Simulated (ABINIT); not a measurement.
# Beyond one shot: TlBr (Pm-3m), part 2 of 4

Aim: iterate the self-energy on TlBr (Pm-3m) and follow the gap from cycle to cycle.

ABINIT 10.8.3; PBE and many-body steps on it, plane waves. Known limits of the many-body steps: not at the basis limit; no spin-orbit coupling; coarse k mesh.

So far. Step 4 (G0W0): The gap on the mesh goes from 1.86 eV to 2.98 eV, a correction of +1.12 eV. Step 5 (QSGW, cycle 1): Against G0W0 in ABINIT (2×2×2 mesh, 44 bands, screening to 87.1 eV, Godby-Needs plasmon pole), the gap moves by +0.225 eV.

## (6) Screening, 2×2×2 mesh, 44 bands, screening to 87.1 eV

This step: RPA screening on PBE, plane waves, norm-conserving pseudopotentials.

Contents of run.abi:

```
acell 3*1.0 Angstrom
rprim 
  3.980000000000 0.000000000000 0.000000000000
  0.000000000000 3.980000000000 0.000000000000
  0.000000000000 0.000000000000 3.980000000000
ntypat 2
znucl 81 35
natom 2
typat 1 2
xred 
  0.000000000000 0.000000000000 0.000000000000
  0.500000000000 0.500000000000 0.500000000000
pp_dirpath "pseudos"
pseudos "Tl.upf, Br.upf"
ecut 34
ngkpt 2 2 2
nshiftk 1
shiftk 0 0 0
kptopt 1
chksymbreak 0
istwfk *1
occopt 1
irdwfk 1
optdriver 3
nband 44
ecuteps 3.2
inclvkb 2
awtr 1
symchi 1
gwcalctyp 28
mbpt_sciss 1.795 eV
nqptdm 1
qptdm 
  0 0 0
indata_prefix "in"
outdata_prefix "out"
tmpdata_prefix "tmp"
```

Launch:

```
$ OMP_NUM_THREADS=1 mpirun -n 4 abinit run.abi > log
```

The log of the run:

```text
.Version 10.8.3 of ABINIT. v10.8.2 released Aug 2026.

 Symmetries : space group Pm -3 m (#221); Bravais cP (primitive cubic)
[... echo of the input left out ...]
== DATASET  1 ==================================================================
-   mpi_nproc: 4, omp_nthreads: 1 (-1 if OMP is not activated)

--- !DatasetInfo
iteration_state: {dtset: 1, }
dimensions: {natom: 2, nkpt: 4, mband: 44, nsppol: 1, nspinor: 1, nspden: 1, mpw: 4068, }
cutoff_energies: {ecut:  34.0, pawecutdg:  -1.0, }
electrons: {nelect:   3.80000000E+01, charge:   0.00000000E+00, occopt:   1.00000000E+00, tsmear:   1.00000000E-02, }

 SCREENING: Calculation of the susceptibility and dielectric matrices

 Based on a program developped by R.W. Godby, V. Olevano, G. Onida, and L. Reining.
 Incorporated in ABINIT by V. Olevano, G.-M. Rignanese, and M. Torrent.
.Using double precision arithmetic ; gwpc =  8

[... cell and pseudopotentials left out ...]
--------------------------------------------------------------------------------

 ==== K-mesh for the wavefunctions ====
 Number of points in the irreducible wedge :     4
[... list of points left out ...]
 Together with 48 symmetry operations and time-reversal symmetry
 yields     8 points in the full Brillouin Zone.

 ==== Q-mesh for the screening function ====
 Number of points in the irreducible wedge :     4
[... list of points left out ...]
 Together with 48 symmetry operations and time-reversal symmetry
 yields     8 points in the full Brillouin Zone.

 setmesh: FFT mesh size selected  =    25x   25x   25
          total number of points  =        15625

 vcoul_init : cutoff-mode = AUXILIARY_FUNCTION
 q-points for optical limit:   1
     1)      0.000010    0.000020    0.000030

 Dielectric matrix will be calculated only for some
 selected q points provided by the user through the input variables
 nqptdm and qptdm

- screening: taking advantage of time-reversal symmetry
- Maximum band index for partially occupied states nbvw = 19
- Remaining bands to be divided among processors   nbcw = 25
- Number of bands treated by each node ~6

 rdqps: reading QP wavefunctions of the previous step
        looking for file in_QPS
 file not found, 1st iteration initialized with KS eigenelements

 screening : performing a first self-consistency
 update of the energies in W by a scissor operator
 applying a scissor operator of [eV] :   1.795

 Number of electrons calculated from density =   38.0000; Expected =   38.0000
 average of density, n =  0.089318
 r_s =    1.3878
 omega_plasma =   28.8287 [eV]

 calculating chi0 at frequencies [eV] :
  1    0.000000E+00    0.000000E+00
  2    0.000000E+00    2.882866E+01

--------------------------------------------------------------------------------
  q-point number  1        q = ( 0.000000, 0.000000, 0.000000) [r.l.u.]
--------------------------------------------------------------------------------
[... chi0 elements left out ...]
 For q-point:  0.000010 0.000020 0.000030
  dielectric constant =  10.3146
  dielectric constant without local fields =  11.3219

  Average fulfillment of the sum rule on Im[epsilon] for q-point    1 :     27.98  [%]
[... wings left out ...]
== END DATASET(S) ==============================================================
================================================================================

 -outvars: echo values of variables after computation  --------
           etotal      0.0000000000E+00
            nband          44
             nkpt           4
          spgroup         221
 [... the other variables as echoed above ...]

 Calculation completed.
```

Elapsed: 3.8 s, on 4 MPI ranks of Intel Xeon Platinum 8488C (Sapphire Rapids), shared host; peak memory 0.46 GiB.

Numbers from this step:

| Property | Result |
| --- | --- |
| ε∞ with local fields, on this mesh, along the program's q direction | 10.31 |
| the same without local fields | 11.32 |
| plasma frequency | 28.83 eV |
| plane waves in the screening matrix | 123 |

This screening uses the functional's bands under a rigid shift, the mean opening of the cycle before.

## (7) Screening, 2×2×2 mesh, 44 bands, screening to 87.1 eV

This step: RPA screening on PBE from quasiparticle energies and orbitals, plane waves, norm-conserving pseudopotentials.

run.abi, as its differences from that of step 6:

```diff
@@ -29,7 +29,9 @@
 symchi 1
+irdqps 1
 gwcalctyp 28
-mbpt_sciss 1.795 eV
-nqptdm 1
+nqptdm 3
 qptdm 
-  0 0 0
+  0.5000000000 0.0000000000 0.0000000000
+  0.5000000000 0.5000000000 0.0000000000
+  0.5000000000 0.5000000000 0.5000000000
 indata_prefix "in"
```

Contents of mrgscr.stdin:

```
2
merged
q0_SCR
out_SCR
1
```

Launch:

```
$ OMP_NUM_THREADS=1 mpirun -n 4 abinit run.abi > log; mrgscr < mrgscr.stdin
```

The log of the run:

```text
.Version 10.8.3 of ABINIT. v10.8.2 released Aug 2026.

 Symmetries : space group Pm -3 m (#221); Bravais cP (primitive cubic)
[... echo of the input left out ...]
== DATASET  1 ==================================================================
-   mpi_nproc: 4, omp_nthreads: 1 (-1 if OMP is not activated)

--- !DatasetInfo
iteration_state: {dtset: 1, }
dimensions: {natom: 2, nkpt: 4, mband: 44, nsppol: 1, nspinor: 1, nspden: 1, mpw: 4068, }
cutoff_energies: {ecut:  34.0, pawecutdg:  -1.0, }
[...]
q-point number  1        q = ( 0.500000, 0.000000, 0.000000) [r.l.u.]
--------------------------------------------------------------------------------
[... chi0 elements left out ...]
  Average fulfillment of the sum rule on Im[epsilon] for q-point    2 :     38.97  [%]

--------------------------------------------------------------------------------
  q-point number  2        q = ( 0.500000, 0.500000, 0.000000) [r.l.u.]
--------------------------------------------------------------------------------
[... chi0 elements left out ...]
  Average fulfillment of the sum rule on Im[epsilon] for q-point    3 :     35.18  [%]

 [... 1 further q-points ...]
```

It took 3.2 s on 4 MPI ranks; peak memory 0.43 GiB.

This step gave:

```
plasma frequency                    : 28.83 eV
plane waves in the screening matrix : 123
```

This screening reads the quasiparticle levels of the cycle before.

## (8) QSGW, cycle 2

The corrected levels of the last cycle go back in.

This step: QSGW on PBE, plane waves, norm-conserving pseudopotentials.

run.abi, as its differences from that of step 7:

```diff
@@ -23,12 +23,10 @@
 irdwfk 1
-optdriver 3
+optdriver 4
 nband 44
-ecuteps 3.2
-inclvkb 2
-awtr 1
-symchi 1
-irdqps 1
 gwcalctyp 28
-nqptdm 3
-qptdm 
+ecutsigx 34
+symsigma 0
+nkptgw 4
+kptgw 
+  0.0000000000 0.0000000000 0.0000000000
   0.5000000000 0.0000000000 0.0000000000
@@ -36,2 +34,12 @@
   0.5000000000 0.5000000000 0.5000000000
+bdgw 
+  16 31
+  16 31
+  16 31
+  16 31
+ecuteps 3.2
+irdscr 1
+ppmodel 1
+irdqps 1
+rhoqpmix 0.3
 indata_prefix "in"
```

Launch:

```
$ OMP_NUM_THREADS=1 mpirun -n 4 abinit run.abi > log
```

The log of the run:

```text
.Version 10.8.3 of ABINIT. v10.8.2 released Aug 2026.

 Symmetries : space group Pm -3 m (#221); Bravais cP (primitive cubic)
[... echo of the input left out ...]
== DATASET  1 ==================================================================
-   mpi_nproc: 4, omp_nthreads: 1 (-1 if OMP is not activated)

--- !DatasetInfo
iteration_state: {dtset: 1, }
dimensions: {natom: 2, nkpt: 4, mband: 44, nsppol: 1, nspinor: 1, nspden: 1, mpw: 4068, }
cutoff_energies: {ecut:  34.0, pawecutdg:  -1.0, }
[...]
.  kptgw no:  2; Maximum DeltaE = (   0.262   0.004) for band index: 12
.  kptgw no:  3; Maximum DeltaE = (   0.214  -0.001) for band index: 12
.  kptgw no:  4; Maximum DeltaE = (   0.377   0.000) for band index: 11

== END DATASET(S) ==============================================================
================================================================================

 -outvars: echo values of variables after computation  --------
           etotal      0.0000000000E+00
            nband          44
             nkpt           4
          spgroup         221
 [... the other variables as echoed above ...]

 Calculation completed.
```

Elapsed: 8.6 s, on 4 MPI ranks; peak memory 0.84 GiB.

This step gave:

| Item | Value |
| --- | --- |
| quasiparticle gap on the mesh | 3.492 eV |
| gap of the density functional on the mesh | 1.863 eV |
| k of the valence top | 0.5, 0, 0 |
| k of the conduction bottom | 0.5, 0, 0 |
| least direct quasiparticle gap on the computed points | 3.492 eV |

Against the cycle before, the gap moves by +0.283 eV.

## (9) Screening, 2×2×2 mesh, 44 bands, screening to 87.1 eV

This step: RPA screening on PBE, plane waves, norm-conserving pseudopotentials.

Contents of run.abi:

```
acell 3*1.0 Angstrom
rprim 
  3.980000000000 0.000000000000 0.000000000000
  0.000000000000 3.980000000000 0.000000000000
  0.000000000000 0.000000000000 3.980000000000
ntypat 2
znucl 81 35
natom 2
typat 1 2
xred 
  0.000000000000 0.000000000000 0.000000000000
  0.500000000000 0.500000000000 0.500000000000
pp_dirpath "pseudos"
pseudos "Tl.upf, Br.upf"
ecut 34
ngkpt 2 2 2
nshiftk 1
shiftk 0 0 0
kptopt 1
chksymbreak 0
istwfk *1
occopt 1
irdwfk 1
optdriver 3
nband 44
ecuteps 3.2
inclvkb 2
awtr 1
symchi 1
gwcalctyp 28
mbpt_sciss 2.103 eV
nqptdm 1
qptdm 
  0 0 0
indata_prefix "in"
outdata_prefix "out"
tmpdata_prefix "tmp"
```

The log of the run:

```text
.Version 10.8.3 of ABINIT. v10.8.2 released Aug 2026.

 Symmetries : space group Pm -3 m (#221); Bravais cP (primitive cubic)
[... echo of the input left out ...]
== DATASET  1 ==================================================================
-   mpi_nproc: 4, omp_nthreads: 1 (-1 if OMP is not activated)

--- !DatasetInfo
iteration_state: {dtset: 1, }
dimensions: {natom: 2, nkpt: 4, mband: 44, nsppol: 1, nspinor: 1, nspden: 1, mpw: 4068, }
cutoff_energies: {ecut:  34.0, pawecutdg:  -1.0, }
[...]
[... chi0 elements left out ...]
 For q-point:  0.000010 0.000020 0.000030
  dielectric constant =   9.7796
  dielectric constant without local fields =  10.7108

  Average fulfillment of the sum rule on Im[epsilon] for q-point    1 :     28.34  [%]
[... wings left out ...]
== END DATASET(S) ==============================================================
================================================================================

 -outvars: echo values of variables after computation  --------
           etotal      0.0000000000E+00
            nband          44
             nkpt           4
          spgroup         221
 [... the other variables as echoed above ...]

 Calculation completed.
```

Run time: 4.5 s. Hardware: 4 MPI ranks; peak memory 0.23 GiB.

Numbers from this step:

```yaml
eps_infinity_with_local_fields_on_this_mesh_along_the_program_s_q_direction: 9.780
the_same_without_local_fields: 10.71
plasma_frequency: 28.83 eV
plane_waves_in_the_screening_matrix: 123
```

This screening uses the functional's bands under a rigid shift, the mean opening of the cycle before.

## (10) Screening, 2×2×2 mesh, 44 bands, screening to 87.1 eV

This step: RPA screening on PBE from quasiparticle energies and orbitals, plane waves, norm-conserving pseudopotentials.

run.abi, as its differences from that of step 9:

```diff
@@ -29,7 +29,9 @@
 symchi 1
+irdqps 1
 gwcalctyp 28
-mbpt_sciss 2.103 eV
-nqptdm 1
+nqptdm 3
 qptdm 
-  0 0 0
+  0.5000000000 0.0000000000 0.0000000000
+  0.5000000000 0.5000000000 0.0000000000
+  0.5000000000 0.5000000000 0.5000000000
 indata_prefix "in"
```

mrgscr.stdin is that of step 7.

Launch:

```
$ OMP_NUM_THREADS=1 mpirun -n 4 abinit run.abi > log; mrgscr < mrgscr.stdin
```

The log of the run:

```text
.Version 10.8.3 of ABINIT. v10.8.2 released Aug 2026.

 Symmetries : space group Pm -3 m (#221); Bravais cP (primitive cubic)
[... echo of the input left out ...]
== DATASET  1 ==================================================================
-   mpi_nproc: 4, omp_nthreads: 1 (-1 if OMP is not activated)

--- !DatasetInfo
iteration_state: {dtset: 1, }
dimensions: {natom: 2, nkpt: 4, mband: 44, nsppol: 1, nspinor: 1, nspden: 1, mpw: 4068, }
cutoff_energies: {ecut:  34.0, pawecutdg:  -1.0, }
[...]
q-point number  1        q = ( 0.500000, 0.000000, 0.000000) [r.l.u.]
--------------------------------------------------------------------------------
[... chi0 elements left out ...]
  Average fulfillment of the sum rule on Im[epsilon] for q-point    2 :     39.35  [%]

--------------------------------------------------------------------------------
  q-point number  2        q = ( 0.500000, 0.500000, 0.000000) [r.l.u.]
--------------------------------------------------------------------------------
[... chi0 elements left out ...]
  Average fulfillment of the sum rule on Im[epsilon] for q-point    3 :     35.50  [%]

 [... 1 further q-points ...]
```

Run time: 3 s. Hardware: 4 MPI ranks; peak memory 0.27 GiB.

This step gave:

```yaml
plasma_frequency: 28.83 eV
plane_waves_in_the_screening_matrix: 123
```

This screening reads the quasiparticle levels of the cycle before.

## (11) QSGW, cycle 3

This step: QSGW on PBE, plane waves, norm-conserving pseudopotentials.

run.abi, as its differences from that of step 10:

```diff
@@ -23,12 +23,10 @@
 irdwfk 1
-optdriver 3
+optdriver 4
 nband 44
-ecuteps 3.2
-inclvkb 2
-awtr 1
-symchi 1
-irdqps 1
 gwcalctyp 28
-nqptdm 3
-qptdm 
+ecutsigx 34
+symsigma 0
+nkptgw 4
+kptgw 
+  0.0000000000 0.0000000000 0.0000000000
   0.5000000000 0.0000000000 0.0000000000
@@ -36,2 +34,12 @@
   0.5000000000 0.5000000000 0.5000000000
+bdgw 
+  16 31
+  16 31
+  16 31
+  16 31
+ecuteps 3.2
+irdscr 1
+ppmodel 1
+irdqps 1
+rhoqpmix 0.3
 indata_prefix "in"
```

Launch:

```
$ OMP_NUM_THREADS=1 mpirun -n 4 abinit run.abi > log
```

The log of the run:

```text
.Version 10.8.3 of ABINIT. v10.8.2 released Aug 2026.

 Symmetries : space group Pm -3 m (#221); Bravais cP (primitive cubic)
[... echo of the input left out ...]
== DATASET  1 ==================================================================
-   mpi_nproc: 4, omp_nthreads: 1 (-1 if OMP is not activated)

--- !DatasetInfo
iteration_state: {dtset: 1, }
dimensions: {natom: 2, nkpt: 4, mband: 44, nsppol: 1, nspinor: 1, nspden: 1, mpw: 4068, }
cutoff_energies: {ecut:  34.0, pawecutdg:  -1.0, }
[...]
.  kptgw no:  2; Maximum DeltaE = (   0.004   0.000) for band index: 13
.  kptgw no:  3; Maximum DeltaE = (  -0.082  -0.000) for band index: 16
.  kptgw no:  4; Maximum DeltaE = (   0.052  -0.009) for band index: 12

== END DATASET(S) ==============================================================
================================================================================

 -outvars: echo values of variables after computation  --------
           etotal      0.0000000000E+00
            nband          44
             nkpt           4
          spgroup         221
 [... the other variables as echoed above ...]

 Calculation completed.
```

Run time: 8.8 s. Hardware: 4 MPI ranks; peak memory 0.84 GiB; 34 s of CPU time.

Numbers from this step:

| Quantity | Value |
| --- | --- |
| quasiparticle gap on the mesh | 3.487 eV |
| gap of the density functional on the mesh | 1.863 eV |
| k of the valence top | 0.5, 0, 0 |
| k of the conduction bottom | 0.5, 0, 0 |
| least direct quasiparticle gap on the computed points | 3.487 eV |

Against the cycle before, the gap moves by −0.005 eV.

## (12) Screening, 2×2×2 mesh, 44 bands, screening to 87.1 eV

This step: RPA screening on PBE, plane waves, norm-conserving pseudopotentials.

Contents of run.abi:

```
acell 3*1.0 Angstrom
rprim 
  3.980000000000 0.000000000000 0.000000000000
  0.000000000000 3.980000000000 0.000000000000
  0.000000000000 0.000000000000 3.980000000000
ntypat 2
znucl 81 35
natom 2
typat 1 2
xred 
  0.000000000000 0.000000000000 0.000000000000
  0.500000000000 0.500000000000 0.500000000000
pp_dirpath "pseudos"
pseudos "Tl.upf, Br.upf"
ecut 34
ngkpt 2 2 2
nshiftk 1
shiftk 0 0 0
kptopt 1
chksymbreak 0
istwfk *1
occopt 1
irdwfk 1
optdriver 3
nband 44
ecuteps 3.2
inclvkb 2
awtr 1
symchi 1
gwcalctyp 28
mbpt_sciss 2.102 eV
nqptdm 1
qptdm 
  0 0 0
indata_prefix "in"
outdata_prefix "out"
tmpdata_prefix "tmp"
```

The log of the run:

```text
.Version 10.8.3 of ABINIT. v10.8.2 released Aug 2026.

 Symmetries : space group Pm -3 m (#221); Bravais cP (primitive cubic)
[... echo of the input left out ...]
== DATASET  1 ==================================================================
-   mpi_nproc: 4, omp_nthreads: 1 (-1 if OMP is not activated)

--- !DatasetInfo
iteration_state: {dtset: 1, }
dimensions: {natom: 2, nkpt: 4, mband: 44, nsppol: 1, nspinor: 1, nspden: 1, mpw: 4068, }
cutoff_energies: {ecut:  34.0, pawecutdg:  -1.0, }
[...]
[... chi0 elements left out ...]
 For q-point:  0.000010 0.000020 0.000030
  dielectric constant =   9.7812
  dielectric constant without local fields =  10.7126

  Average fulfillment of the sum rule on Im[epsilon] for q-point    1 :     28.34  [%]
[... wings left out ...]
== END DATASET(S) ==============================================================
================================================================================

 -outvars: echo values of variables after computation  --------
           etotal      0.0000000000E+00
            nband          44
             nkpt           4
          spgroup         221
 [... the other variables as echoed above ...]

 Calculation completed.
```

The job ended after 4.1 s (4 MPI ranks; peak memory 0.42 GiB; 15 s of CPU time).

This step gave:

- ε∞ with local fields, on this mesh, along the program's q direction: 9.781
- the same without local fields: 10.71
- plasma frequency: 28.83 eV
- plane waves in the screening matrix: 123

This screening uses the functional's bands under a rigid shift, the mean opening of the cycle before.

## (13) Screening, 2×2×2 mesh, 44 bands, screening to 87.1 eV

This step: RPA screening on PBE from quasiparticle energies and orbitals, plane waves, norm-conserving pseudopotentials.

run.abi, as its differences from that of step 12:

```diff
@@ -29,7 +29,9 @@
 symchi 1
+irdqps 1
 gwcalctyp 28
-mbpt_sciss 2.102 eV
-nqptdm 1
+nqptdm 3
 qptdm 
-  0 0 0
+  0.5000000000 0.0000000000 0.0000000000
+  0.5000000000 0.5000000000 0.0000000000
+  0.5000000000 0.5000000000 0.5000000000
 indata_prefix "in"
```

mrgscr.stdin is that of step 10.

Launch:

```
$ OMP_NUM_THREADS=1 mpirun -n 4 abinit run.abi > log; mrgscr < mrgscr.stdin
```

The log of the run:

```text
.Version 10.8.3 of ABINIT. v10.8.2 released Aug 2026.

 Symmetries : space group Pm -3 m (#221); Bravais cP (primitive cubic)
[... echo of the input left out ...]
== DATASET  1 ==================================================================
-   mpi_nproc: 4, omp_nthreads: 1 (-1 if OMP is not activated)

--- !DatasetInfo
iteration_state: {dtset: 1, }
dimensions: {natom: 2, nkpt: 4, mband: 44, nsppol: 1, nspinor: 1, nspden: 1, mpw: 4068, }
cutoff_energies: {ecut:  34.0, pawecutdg:  -1.0, }
[...]
q-point number  1        q = ( 0.500000, 0.000000, 0.000000) [r.l.u.]
--------------------------------------------------------------------------------
[... chi0 elements left out ...]
  Average fulfillment of the sum rule on Im[epsilon] for q-point    2 :     39.46  [%]

--------------------------------------------------------------------------------
  q-point number  2        q = ( 0.500000, 0.500000, 0.000000) [r.l.u.]
--------------------------------------------------------------------------------
[... chi0 elements left out ...]
  Average fulfillment of the sum rule on Im[epsilon] for q-point    3 :     35.58  [%]

 [... 1 further q-points ...]
```

Wall time 3.6 s (4 MPI ranks); peak memory 0.44 GiB.

This step gave:

```
plasma frequency                    : 28.83 eV
plane waves in the screening matrix : 123
```

This screening reads the quasiparticle levels of the cycle before.

[end of part 2 of 4]

[Paths, hosts, dates, memory and timing lines, banners, echoed tables and standing remarks are left out of the program output.]

[Logs are printed without paths, hosts, clocks, repeated set-up lines and the standing remarks that a program may print on its own settings, such as how far it seeks lower states.]

[Runs of the session that timed out or met a known fault of the program may be left out.]

[Hosts, paths, dates, database ids (printed as entryN), source tags and the programs' standing remarks are cut or masked in the printed files.]

[G0W0 gaps are taken among the corrected bands and points alone; a level outside them can change the order at an edge.]

[Where the unnamed code stands beside ABINIT at settings called matched, ABINIT's density can come from a denser mesh and the files from another edition; pairs whose starting gaps differed by over 0.03 eV were left out, so agreement reads better than it is.]
